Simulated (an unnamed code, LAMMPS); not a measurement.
**What do other settings change for liquid dimethyl carbonate at 320 K (168 atoms)?**

Density of this cell: 1.07 g/cm³. The cell holds 168 atoms: 42 C, 42 O and 84 H. Its edges and angles: a = 12.508 Å, b = 12.508 Å, c = 12.508 Å, α = 90.0°, β = 90.0°, γ = 90.0°. 14 dimethyl carbonate placed at random, at 1.07 g/cm³; overlaps pushed apart, then 10 ps at 470 K with MMFF94 bonds, angles, torsions, charges and radii (Halgren, J. Comput. Chem. 17, 490 (1996)) in harmonic and 12-6 forms. Snapshot after 20 ps at 320 K and fixed volume.

Geometry: as in the input.

Reference run: Kohn-Sham DFT, PBE+D4, PAW (set soft_2), plane waves (unnamed code), cutoff 420 eV, Γ point, fixed occupations.

```
r.m.s. force component                           : 0.8799 eV/Å
pressure                                         : 0.432 GPa
gap (highest filled to lowest empty level) : 5.211 eV
SCF cycles                                       : 10
time                                             : 37 s on 4 threads of Arm Neoverse V2, shared host
```

Variants, in no order:
A. functional r2SCAN+D4 (500 eV)
B. k-mesh 2×2×2
C. cutoff 300 eV
D. functional HSE06+D4

**Question.** Rank the variants by how far their forces lie from the reference's, least first.

B, C, A, D.

```tsv
variant	Δ force, r.m.s. (meV/Å)	share of r.m.s. force (%)
B. k-mesh 2×2×2	0.371	0.0422
C. cutoff 300 eV	120	13.7
A. functional r2SCAN+D4 (500 eV)	208	23.6
D. functional HSE06+D4	338	38.4
```

[Logs are printed without paths, hosts, clocks, repeated set-up lines and the standing remarks that a program may print on its own settings, such as how far it seeks lower states.]

[Hosts, paths, dates, database ids (printed as entryN), source tags and the programs' standing remarks are cut or masked in the printed files.]

[The MMFF94 radii named for the starting cell were scaled by 0.96; in molecules described by MMFF94, hydrogen bound to N, O or S took a small fixed 12-6 site in their place.]
